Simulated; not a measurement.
**AlN (P6_3mc): Na_Al, q = −2**

Aim: the structure, spin and electronic states of Na_Al in AlN (P6_3mc) with charge −2. The model is a cell of 72 host atoms with 1 Al taken out and 1 Na put in.

Main program and level: unnamed code; plane-wave PAW DFT, r2SCAN; relaxation and single points of a defect supercell at fixed charge in a uniform background.

### Step 1. The structure

The cell holds 72 atoms: 35 Al, 36 N and 1 Na. Cell: a = 9.320 Å, b = 9.320 Å, c = 9.956 Å, α = 90.0°, β = 90.0°, γ = 120.0°. It derives from AlN (space group P6_3mc). Nearest the centre at fractional (0.444, 0.556, 0.500): Na34 at 0.00 Å, N11 at 1.89 Å, N43 at 1.89 Å, N35 at 1.89 Å, N40 at 1.90 Å, Al9 at 3.07 Å, Al13 at 3.07 Å, Al41 at 3.07 Å. The cell carries charge −2.

As a file:

```xyz
72
Lattice="9.3196 0.0000 0.0000 -4.6598 8.0710 0.0000 0.0000 0.0000 9.9565" Properties=species:S:1:pos:R:3 pbc="T T T"
Al    1.5533    0.8968    2.4852
Al    0.0000    1.7936    4.9743
N     1.5533    0.8968    4.3848
N     0.0000    1.7936    1.8957
Al    1.5533    0.8968    7.4634
Al    0.0000    1.7936    9.9525
N     1.5533    0.8968    9.3631
N     0.0000    1.7936    6.8739
Al    0.0000    3.5871    2.4852
Al   -1.5533    4.4839    4.9743
N     0.0000    3.5871    4.3848
N    -1.5533    4.4839    1.8957
Al    0.0000    3.5871    7.4634
Al   -1.5533    4.4839    9.9525
N     0.0000    3.5871    9.3631
N    -1.5533    4.4839    6.8739
Al   -1.5533    6.2774    2.4852
Al   -3.1065    7.1742    4.9743
N    -1.5533    6.2774    4.3848
N    -3.1065    7.1742    1.8957
Al   -1.5533    6.2774    7.4634
Al   -3.1065    7.1742    9.9525
N    -1.5533    6.2774    9.3631
N    -3.1065    7.1742    6.8739
Al    4.6598    0.8968    2.4852
Al    3.1065    1.7936    4.9743
N     4.6598    0.8968    4.3848
N     3.1065    1.7936    1.8957
Al    4.6598    0.8968    7.4634
Al    3.1065    1.7936    9.9525
N     4.6598    0.8968    9.3631
N     3.1065    1.7936    6.8739
Al    3.1065    3.5871    2.4852
Na    1.5533    4.4839    4.9743
N     3.1065    3.5871    4.3848
N     1.5533    4.4839    1.8957
Al    3.1065    3.5871    7.4634
Al    1.5533    4.4839    9.9525
N     3.1065    3.5871    9.3631
N     1.5533    4.4839    6.8739
Al    1.5533    6.2774    2.4852
Al    0.0000    7.1742    4.9743
N     1.5533    6.2774    4.3848
N     0.0000    7.1742    1.8957
Al    1.5533    6.2774    7.4634
Al    0.0000    7.1742    9.9525
N     1.5533    6.2774    9.3631
N     0.0000    7.1742    6.8739
Al    7.7663    0.8968    2.4852
Al    6.2130    1.7936    4.9743
N     7.7663    0.8968    4.3848
N     6.2130    1.7936    1.8957
Al    7.7663    0.8968    7.4634
Al    6.2130    1.7936    9.9525
N     7.7663    0.8968    9.3631
N     6.2130    1.7936    6.8739
Al    6.2130    3.5871    2.4852
Al    4.6598    4.4839    4.9743
N     6.2130    3.5871    4.3848
N     4.6598    4.4839    1.8957
Al    6.2130    3.5871    7.4634
Al    4.6598    4.4839    9.9525
N     6.2130    3.5871    9.3631
N     4.6598    4.4839    6.8739
Al    4.6598    6.2774    2.4852
Al    3.1065    7.1742    4.9743
N     4.6598    6.2774    4.3848
N     3.1065    7.1742    1.8957
Al    4.6598    6.2774    7.4634
Al    3.1065    7.1742    9.9525
N     4.6598    6.2774    9.3631
N     3.1065    7.1742    6.8739
```

Screening for the image-charge correction: ε∞ = (4.49, 4.49, 4.72), ε0 = (8.15, 8.15, 9.65), computed on the host (DFPT, PBEsol, on the r2SCAN cell), and a cell off the functional's own equilibrium shifts the ionic part.

The cell's shortest repeat is 9.3 Å.

### Step 2. Geometry, r2SCAN

Each atom starts 0.05 Å or so off its site in a random direction: a symmetric start keeps its symmetry, and would miss off-centre moves and Jahn–Teller distortions. Forces are taken at one point at (¼, ¼, ¼). The cell holds 2 electrons more than the neutral one, with a uniform background that keeps it neutral on the whole.

Contents of qm2.relax/input.yaml:

```yaml
crystal:
  lattice:
    - [9.31956554, 9.0e-08, 0.0]
    - [-4.65978284, 8.07098046, 0.0]
    - [0.0, 0.0, 9.95647772]
  atoms:
    - { symbol: Al, position: [0.22222222, 0.11111111, 0.24960167] }
    - { symbol: Al, position: [0.11111111, 0.22222222, 0.49960167] }
    - { symbol: "N", position: [0.22222222, 0.11111111, 0.44039833] }
    - { symbol: "N", position: [0.11111111, 0.22222222, 0.19039833] }
    - { symbol: Al, position: [0.22222222, 0.11111111, 0.74960167] }
    - { symbol: Al, position: [0.11111111, 0.22222222, 0.99960167] }
    - { symbol: "N", position: [0.22222222, 0.11111111, 0.94039833] }
    - { symbol: "N", position: [0.11111111, 0.22222222, 0.69039833] }
    - { symbol: Al, position: [0.22222222, 0.44444444, 0.24960167] }
    - { symbol: Al, position: [0.11111111, 0.55555556, 0.49960167] }
    - { symbol: "N", position: [0.22222222, 0.44444444, 0.44039833] }
    - { symbol: "N", position: [0.11111111, 0.55555556, 0.19039833] }
    - { symbol: Al, position: [0.22222222, 0.44444444, 0.74960167] }
    - { symbol: Al, position: [0.11111111, 0.55555556, 0.99960167] }
    - { symbol: "N", position: [0.22222222, 0.44444444, 0.94039833] }
    - { symbol: "N", position: [0.11111111, 0.55555556, 0.69039833] }
    - { symbol: Al, position: [0.22222222, 0.77777778, 0.24960167] }
    - { symbol: Al, position: [0.11111111, 0.88888889, 0.49960167] }
    - { symbol: "N", position: [0.22222222, 0.77777778, 0.44039833] }
    - { symbol: "N", position: [0.11111111, 0.88888889, 0.19039833] }
    - { symbol: Al, position: [0.22222222, 0.77777778, 0.74960167] }
    - { symbol: Al, position: [0.11111111, 0.88888889, 0.99960167] }
    - { symbol: "N", position: [0.22222222, 0.77777778, 0.94039833] }
    - { symbol: "N", position: [0.11111111, 0.88888889, 0.69039833] }
    - { symbol: Al, position: [0.55555556, 0.11111111, 0.24960167] }
    - { symbol: Al, position: [0.44444444, 0.22222222, 0.49960167] }
    - { symbol: "N", position: [0.55555556, 0.11111111, 0.44039833] }
    - { symbol: "N", position: [0.44444444, 0.22222222, 0.19039833] }
    - { symbol: Al, position: [0.55555556, 0.11111111, 0.74960167] }
    - { symbol: Al, position: [0.44444444, 0.22222222, 0.99960167] }
    - { symbol: "N", position: [0.55555556, 0.11111111, 0.94039833] }
    - { symbol: "N", position: [0.44444444, 0.22222222, 0.69039833] }
    - { symbol: Al, position: [0.55555556, 0.44444444, 0.24960167] }
    - { symbol: Na, position: [0.44444444, 0.55555556, 0.49960167] }
    - { symbol: "N", position: [0.55555556, 0.44444444, 0.44039833] }
    - { symbol: "N", position: [0.44444444, 0.55555556, 0.19039833] }
    - { symbol: Al, position: [0.55555556, 0.44444444, 0.74960167] }
    - { symbol: Al, position: [0.44444444, 0.55555556, 0.99960167] }
    - { symbol: "N", position: [0.55555556, 0.44444444, 0.94039833] }
    - { symbol: "N", position: [0.44444444, 0.55555556, 0.69039833] }
    - { symbol: Al, position: [0.55555556, 0.77777778, 0.24960167] }
    - { symbol: Al, position: [0.44444444, 0.88888889, 0.49960167] }
    - { symbol: "N", position: [0.55555556, 0.77777778, 0.44039833] }
    - { symbol: "N", position: [0.44444444, 0.88888889, 0.19039833] }
    - { symbol: Al, position: [0.55555556, 0.77777778, 0.74960167] }
    - { symbol: Al, position: [0.44444444, 0.88888889, 0.99960167] }
    - { symbol: "N", position: [0.55555556, 0.77777778, 0.94039833] }
    - { symbol: "N", position: [0.44444444, 0.88888889, 0.69039833] }
    - { symbol: Al, position: [0.88888889, 0.11111111, 0.24960167] }
    - { symbol: Al, position: [0.77777778, 0.22222222, 0.49960167] }
    - { symbol: "N", position: [0.88888889, 0.11111111, 0.44039833] }
    - { symbol: "N", position: [0.77777778, 0.22222222, 0.19039833] }
    - { symbol: Al, position: [0.88888889, 0.11111111, 0.74960167] }
    - { symbol: Al, position: [0.77777778, 0.22222222, 0.99960167] }
    - { symbol: "N", position: [0.88888889, 0.11111111, 0.94039833] }
    - { symbol: "N", position: [0.77777778, 0.22222222, 0.69039833] }
    - { symbol: Al, position: [0.88888889, 0.44444444, 0.24960167] }
    - { symbol: Al, position: [0.77777778, 0.55555556, 0.49960167] }
    - { symbol: "N", position: [0.88888889, 0.44444444, 0.44039833] }
    - { symbol: "N", position: [0.77777778, 0.55555556, 0.19039833] }
    - { symbol: Al, position: [0.88888889, 0.44444444, 0.74960167] }
    - { symbol: Al, position: [0.77777778, 0.55555556, 0.99960167] }
    - { symbol: "N", position: [0.88888889, 0.44444444, 0.94039833] }
    - { symbol: "N", position: [0.77777778, 0.55555556, 0.69039833] }
    - { symbol: Al, position: [0.88888889, 0.77777778, 0.24960167] }
    - { symbol: Al, position: [0.77777778, 0.88888889, 0.49960167] }
    - { symbol: "N", position: [0.88888889, 0.77777778, 0.44039833] }
    - { symbol: "N", position: [0.77777778, 0.88888889, 0.19039833] }
    - { symbol: Al, position: [0.88888889, 0.77777778, 0.74960167] }
    - { symbol: Al, position: [0.77777778, 0.88888889, 0.99960167] }
    - { symbol: "N", position: [0.88888889, 0.77777778, 0.94039833] }
    - { symbol: "N", position: [0.77777778, 0.88888889, 0.69039833] }
  host:
    repeats: [3, 3, 2]
    atoms:
      - { symbol: Al, position: [0.66666667, 0.33333333, 0.49920333] }
      - { symbol: Al, position: [0.33333333, 0.66666667, 0.99920333] }
      - { symbol: "N", position: [0.66666667, 0.33333333, 0.88079667] }
      - { symbol: "N", position: [0.33333333, 0.66666667, 0.38079667] }
total_charge: -2
basis:
  ecutwfc: 500
  xc_grid: 2
hamiltonian:
  xc: r2scan
  pseudopotentials: { kind: paw, paw: { folder: soft_1 } }
kpoints:
  mp_grid: { grid: [1, 1, 1], shift: [0.25, 0.25, 0.25] }
scf:
  occupations: { method: fixed }
  max_iter: 60
output:
  forces: true
  charged_corrections:
    epsilon: [4.49, 4.49, 4.72]
    static_epsilon: [8.15, 8.15, 9.65]
    defect_position: [0.444444, 0.555556, 0.499602]
relax:
  f_tol: 0.02
  max_steps: 80
  random_displacement: { amplitude: 0.05, seed: 2938 }
checkpoint:
  write: "../qm2.relax.run"
  compress: false
  write_wavefunctions: true
  write_every: 100000
```

Launch:

```bash
$ dft run input.yaml --threads 4 --pin off --max-ram 15073MiB --backend cpu --events-out ev --progress --plain --runs-dir out
```

Numbers of over 12 decimals in the logs are rounded to 6 here.

Log:

```text
[... repeated set-up lines and file paths are left out, and long positions are rounded to six places ...]
Engine: dft, aarch64-unknown-linux-gnu
Pseudopotentials: kind: paw
Pseudopotential: Al, paw, valence charge 3, recommended cutoff 500 eV (meta_gga), soft_1/Al.paw
Pseudopotential: N, paw, valence charge 5, recommended cutoff 500 eV (meta_gga), soft_1/N.paw
Pseudopotential: Na, paw, valence charge 9, recommended cutoff 500 eV (meta_gga), soft_1/Na.paw
Functional definition: r2SCAN
  parameter k0 = 0.174
  parameter k1 = 0.065
  parameter a1 = 4.9479
  exchange = r2scan_x(k0 = k0, k1 = k1, a1 = a1)
  correlation = r2scan_c
Crystal: 72 atoms, lattice volume = 748.907 Å³
Basis set: ecut = 500 eV, 18913 PW (Γ), exchange–correlation on 144×144×150 points (8 copies of the dense FFT grid, shifted against one another)
Bands: 220, of which v1, the nominal top of the filled ones, is band 148 counted from 1 (147 counted from 0)
Symmetry: 1 space group operations
k-points: 1
Non-local potential: Al, projectors of the file, l = 0: 2, l = 1: 2, l = 2: 1
Non-local potential: N, projectors of the file, l = 0: 2, l = 1: 2, l = 2: 1
Non-local potential: Na, projectors of the file, l = 0: 3, l = 1: 2, l = 2: 1
PAW form: soft (Blöchl's): semilocal exchange-correlation on the pseudo side does not see the compensation charge
PAW frozen core: Al, regenerated for the run's functional (the file was generated under x = pbe(κ = 0.804, μ = 0.219515), c = pbe(β = 0.066725))
PAW frozen core: N, regenerated for the run's functional (the file was generated under x = pbe(κ = 0.804, μ = 0.219515), c = pbe(β = 0.066725))
PAW frozen core: Na, regenerated for the run's functional (the file was generated under x = pbe(κ = 0.804, μ = 0.219515), c = pbe(β = 0.066725))
PAW one-centre angular grid: Al, 302 points (default); XC on 160 Gauss nodes
PAW one-centre angular grid: N, 302 points (default); XC on 160 Gauss nodes
PAW one-centre angular grid: Na, 302 points (default); XC on 317 of its mesh's 2451 points in the sphere
Initial density: superposition of atomic densities (chi_scale 0.1, normalization cell, long waves kept (reshape's long-wave potential 0.21 eV rms))
Initial wavefunctions: pseudopotential atomic-orbital guess
Functional: x = r2scan, c = r2scan; τ floored in thin density (d = 2e-4 eV/Å³)
SCF iter   1: F=—  HF=-34382.735207 eV  |F-HF|=—  |Δ(HF+E_count)|=         —  Δρ=1.30e-1  dr2=1.65e2  dr2_τ=1.88e1  ethr=3.10e-3  ⟨swp⟩=5.0  Hψ=688  notcnv=0  defer=67
preconditioner: auto → Resta (q_TF=auto, 2.337 Å⁻¹)  ε∞=3.3  [insulator: Δε(μ)=6.734 eV  Ē_g=15.200 eV  n_scr=162 (ndim 8)  ℏωp=23.0 eV  f_vac=0.000  ε∞_Penn≈3.3]
SCF iter   2: F=—  HF=-34343.563950 eV  |F-HF|=—  |Δ(HF+E_count)|=    3.92e1  Δρ=4.71e-2  dr2=1.28e1  dr2_τ=3.48e0  ethr=3.10e-3  ⟨swp⟩=3.0  Hψ=391  notcnv=0  defer=66
SCF iter   3: F=—  HF=-34346.615611 eV  |F-HF|=—  |Δ(HF+E_count)|=    3.05e0  Δρ=2.36e-2  dr2=2.95e0  dr2_τ=1.56e-1  ethr=3.10e-3  ⟨swp⟩=2.0  Hψ=379  notcnv=0  defer=67
SCF iter   4: F=—  HF=-34346.829474 eV  |F-HF|=—  |Δ(HF+E_count)|=   2.14e-1  Δρ=2.88e-3  dr2=5.60e-2  dr2_τ=8.60e-3  ethr=9.96e-4  ⟨swp⟩=3.0  Hψ=305  notcnv=0  defer=68
SCF iter   5: F=—  HF=-34346.830218 eV  |F-HF|=—  |Δ(HF+E_count)|=   7.44e-4  Δρ=1.34e-3  dr2=1.35e-2  dr2_τ=2.26e-3  ethr=1.89e-5  ⟨swp⟩=2.0  Hψ=377  notcnv=0  defer=70
SCF iter   6: F=—  HF=-34346.828177 eV  |F-HF|=—  |Δ(HF+E_count)|=   2.04e-3  Δρ=2.93e-4  dr2=5.64e-4  dr2_τ=4.39e-5  ethr=4.57e-6  ⟨swp⟩=2.0  Hψ=268  notcnv=0  defer=70
SCF iter   7: F=—  HF=-34346.827885 eV  |F-HF|=—  |Δ(HF+E_count)|=   2.92e-4  Δρ=6.99e-5  dr2=3.23e-5  dr2_τ=3.59e-6  ethr=1.91e-7  ⟨swp⟩=2.0  Hψ=302  notcnv=0  defer=70
SCF iter   8: F=-34346.827887 eV  HF=-34346.827891 eV  |F-HF|=3.23e-6  |Δ(HF+E_count)|=   6.03e-6  Δρ=2.83e-5  dr2=5.63e-6  dr2_τ=9.38e-7  ethr=3.38e-9  ⟨swp⟩=4.0  Hψ=601  notcnv=0
SCF 1 converged in 8 iterations: F = -34346.827887 eV  dr2 = 5.63e-6
  greatest PAW one-centre occupation: 1.002 electrons in one spin orbital (limit 2), on the Na atom at site 33 (counted from 0), in its partial waves of l = 0
relax step   1: F+E_penalty+E_count = -34346.82788736 eV  Δ(F+E_penalty+E_count) = +0.000e0 eV  max|allowed force component| = 6.442e0 eV/Å  Δτ_max = 0.0000 Å  (8 SCF iters, dr2 threshold 1.00e-5 eV, accepted)
[... the SCF cycles and remarks between the steps are left out from here to the last step ...]
relax step   2: F+E_penalty+E_count = -34350.25502104 eV  Δ(F+E_penalty+E_count) = -3.427e0 eV  max|allowed force component| = 3.246e0 eV/Å  Δτ_max = 0.1253 Å  (6 SCF iters, dr2 threshold 1.00e-4 eV, accepted)
relax step   3: F+E_penalty+E_count = -34351.72447642 eV  Δ(F+E_penalty+E_count) = -1.469e0 eV  max|allowed force component| = 3.937e-1 eV/Å  Δτ_max = 0.1646 Å  (6 SCF iters, dr2 threshold 1.00e-4 eV, accepted)
relax step   4: F+E_penalty+E_count = -34351.76862097 eV  Δ(F+E_penalty+E_count) = -4.414e-2 eV  max|allowed force component| = 1.268e-1 eV/Å  Δτ_max = 0.0429 Å  (5 SCF iters, dr2 threshold 9.69e-6 eV, accepted)
relax step   5: F+E_penalty+E_count = -34351.77249744 eV  Δ(F+E_penalty+E_count) = -3.876e-3 eV  max|allowed force component| = 3.018e-2 eV/Å  Δτ_max = 0.0095 Å  (5 SCF iters, dr2 threshold 1.00e-6 eV, accepted)
relax step   6: F+E_penalty+E_count = -34351.77256593 eV  Δ(F+E_penalty+E_count) = -6.849e-5 eV  max|allowed force component| = 2.396e-2 eV/Å  Δτ_max = 0.0049 Å  (5 SCF iters, accepted)
SCF iter   1: F=—  HF=-34351.773241 eV  |F-HF|=—  |Δ(HF+E_count)|=         —  Δρ=8.21e-5  dr2=4.95e-5  dr2_τ=1.65e-4  ethr=2.04e-7  ⟨swp⟩=4.0  Hψ=424  notcnv=0  defer=70
SCF iter   2: F=—  HF=-34351.772709 eV  |F-HF|=—  |Δ(HF+E_count)|=   5.32e-4  Δρ=4.37e-5  dr2=1.37e-5  dr2_τ=5.72e-7  ethr=1.67e-8  ⟨swp⟩=2.0  Hψ=373  notcnv=0  defer=64
SCF iter   3: F=—  HF=-34351.772708 eV  |F-HF|=—  |Δ(HF+E_count)|=   1.58e-6  Δρ=1.53e-5  dr2=1.56e-6  dr2_τ=3.43e-7  ethr=4.61e-9  ⟨swp⟩=2.0  Hψ=268  notcnv=0  defer=64
SCF iter   4: F=-34351.772708 eV  HF=-34351.772708 eV  |F-HF|=1.52e-8  |Δ(HF+E_count)|=   8.67e-8  Δρ=3.53e-6  dr2=6.73e-8  dr2_τ=4.04e-9  ethr=3.38e-11  ⟨swp⟩=3.0  Hψ=789  notcnv=0
SCF 7 converged in 4 iterations: F = -34351.772708 eV  dr2 = 6.73e-8
relax step   7: F+E_penalty+E_count = -34351.77270759 eV  Δ(F+E_penalty+E_count) = -1.417e-4 eV  max|allowed force component| = 1.059e-2 eV/Å  Δτ_max = 0.0019 Å  (4 SCF iters, accepted)
NSCF: frozen V_eff on 1 k-points
the band table was solved once a step of the walk had ended and its energy, with any forces and stress, was formed, with the checks that follow a solve (1205 applications of the Hamiltonian). They found nothing against the state; [...]
iter 1 solved again at ethr=2.28e-11 eV; its pass at ethr=3.10e-3 eV (dr2=6.74e-8 eV) is discarded
SCF iter   1: F=—  HF=-34351.772708 eV  |F-HF|=—  |Δ(HF+E_count)|=         —  Δρ=3.53e-6  dr2=6.73e-8  dr2_τ=4.05e-9  ethr=2.28e-11  ⟨swp⟩=1.0  Hψ=610  notcnv=0
SCF iter   2: F=-34351.772708 eV  HF=-34351.772708 eV  |F-HF|=7.91e-9  |Δ(HF+E_count)|=   1.91e-8  Δρ=2.01e-6  dr2=2.23e-8  dr2_τ=1.00e-9  ethr=2.27e-11  ⟨swp⟩=3.0  Hψ=518  notcnv=0
SCF 8 converged in 2 iterations: F = -34351.772708 eV  dr2 = 2.23e-8
NSCF: frozen V_eff on 1 k-points
the band table was solved once a step of the walk had ended and its energy, with any forces and stress, was formed, with the checks that follow a solve (791 applications of the Hamiltonian). They found nothing against the state; [...]
SCF converged after 2 iterations
Free energy (F): -34351.772708 eV
Harris-Foulkes:  -34351.772708 eV  (|F-HF|=7.91e-9)
Internal energy: -34351.772708 eV  (E = F + TS)
E sigma→0 (E₀):  -34351.772708 eV
Fermi energy:    7.761195 eV
--- Per-component energies (eV) ---
  E_band       = 239.427052
  E_kinetic    = 5808.848195
  E_local      = -9096.916470  (includes V_loc(G=0)·N_el)
  E_nonlocal   = 1850.062552
  E_hartree    = 3370.755604
  E_xc         = -3488.952825
  E_vxc        = -4296.102476  (∫ρ·V_xc dr)
  E_paw        = -21606.661221  (= ΣΔE_a)
  E_vpaw       = -998.966080  (= ΣTr[D̂ρ^β])
  E_aug_tail   = 0.000323  (compensation charges beyond the density's cutoff)
  E_vtau       = 230.990126  (kinetic-family band-sum trace: ∫τ·v_τ [+ j·A + Jᵃ·Aᵃ] dr)
  E_ewald      = -11185.714482
  E_core_change = -3.194384  (= ΣΔE_core)
  E_smearing   = -0.000000  (= −TS)
  E_closure    = -0.000000  (closes the sum)
  E_deformation_potential = -34.429488  (in the stress; not in F)
  Σ components = -34351.772708   (vs F -34351.772708, Δ=0.00e0)
--- Forces (eV/Å), atoms counted from 1 ---
  atom   1  Al     0.00061707    -0.00177925    -0.00301288
  atom   2  Al     0.00032733    -0.00053930    -0.00072940
  [... 6 atoms left out ...]
  atom   9  Al     0.00086384    -0.00094082     0.00205577
  [... 1 atom left out ...]
  atom  11  N     -0.00135769     0.00046036     0.00040245
  [... 1 atom left out ...]
  atom  13  Al    -0.00135010    -0.00153070    -0.00347288
  [... 20 atoms left out ...]
  atom  34  Na    -0.00179108     0.00115227    -0.00289142
  atom  35  N      0.00220832    -0.00046412     0.00032749
  [... 1 atom left out ...]
  atom  37  Al     0.00215861    -0.00094088    -0.00277582
  [... 2 atoms left out ...]
  atom  40  N     -0.00208297     0.00212814     0.00638250
  atom  41  Al     0.00038888    -0.00061672     0.00079425
  [... 1 atom left out ...]
  atom  43  N      0.00127634     0.00065575     0.00147509
  [... 1 atom left out ...]
  atom  45  Al     0.00035943     0.00094391    -0.00317721
  [... 27 atoms left out ...]
  max |Σ_I F_I| component: 8.75e-3 eV/Å
--- Charged-cell corrections in eV (Makov–Payne, q = -2.000 e, ε = [8.150, 8.150, 9.650]) ---
  F (periodic)     = -34351.772708  (uncorrected; the corrections below are reported, never added to it)
  E_corr1          = +1.051110  (monopole, q²α_M/2ε̄L, of the cell on which ε is isotropic)
  F Makov-Payne    = -34350.721598  (F + E_corr1; no measured alignment; for a localised charge, not one spread in a band: unchecked)
  no potential alignment in this run, which stands beside a crystal: run the host's input off dft write-host-input, and read the two finished runs by dft place-levels (neither reads a slab, a wire or a sheet, whose cell leaves a vacuum)
--- Band table (eV) ---
  k-point 0: bands = ["-43.1059", "-13.6298", "-13.6284", "-13.6257", [... 212 left out ...] "17.8943", "17.9459", "18.0416", "18.2728"]
--- Relaxed structure (7 steps of the walk, 7 accepted, 0 SCFs on fresh bases) ---
  F+E_penalty+E_count = -34351.77270759 eV   max|allowed force component| = 1.059e-2 eV/Å
  atoms:
    - { symbol: Al, position: [0.222129, 0.111256, 0.250410] }
    - { symbol: Al, position: [0.110323, 0.224124, 0.498301] }
    [... 6 atoms left out ...]
    - { symbol: Al, position: [0.220581, 0.443520, 0.250114] }
    [... 1 atom left out ...]
    - { symbol: N, position: [0.193206, 0.429915, 0.431039] }
    [... 1 atom left out ...]
    - { symbol: Al, position: [0.222732, 0.444606, 0.752583] }
    [... 20 atoms left out ...]
    - { symbol: Na, position: [0.443890, 0.555377, 0.501607] }
    - { symbol: N, position: [0.568851, 0.430434, 0.431103] }
    [... 1 atom left out ...]
    - { symbol: Al, position: [0.554728, 0.444548, 0.752543] }
    [... 2 atoms left out ...]
    - { symbol: N, position: [0.444199, 0.555071, 0.721306] }
    - { symbol: Al, position: [0.555755, 0.778683, 0.250123] }
    [... 1 atom left out ...]
    - { symbol: N, position: [0.569355, 0.806069, 0.431038] }
    [... 1 atom left out ...]
    - { symbol: Al, position: [0.554671, 0.776550, 0.752575] }
    [... 27 atoms left out ...]
```

Elapsed: 95 s, on 4 threads of Arm Neoverse V1, shared host; peak memory 1.6 GiB.

[end of part 1 of 2]

[Logs are printed without paths, hosts, clocks, repeated set-up lines and the standing remarks that a program may print on its own settings, such as how far it seeks lower states.]

[Hosts, paths, dates, database ids (printed as entryN), source tags and the programs' standing remarks are cut or masked in the printed files.]

[A defect's name tells the site on which it was built; relaxed atoms can leave that site.]

[For some hosts the program warned that the k-mesh of the response run may be too coarse for force constants and the static dielectric constant; such warnings are not shown here.]
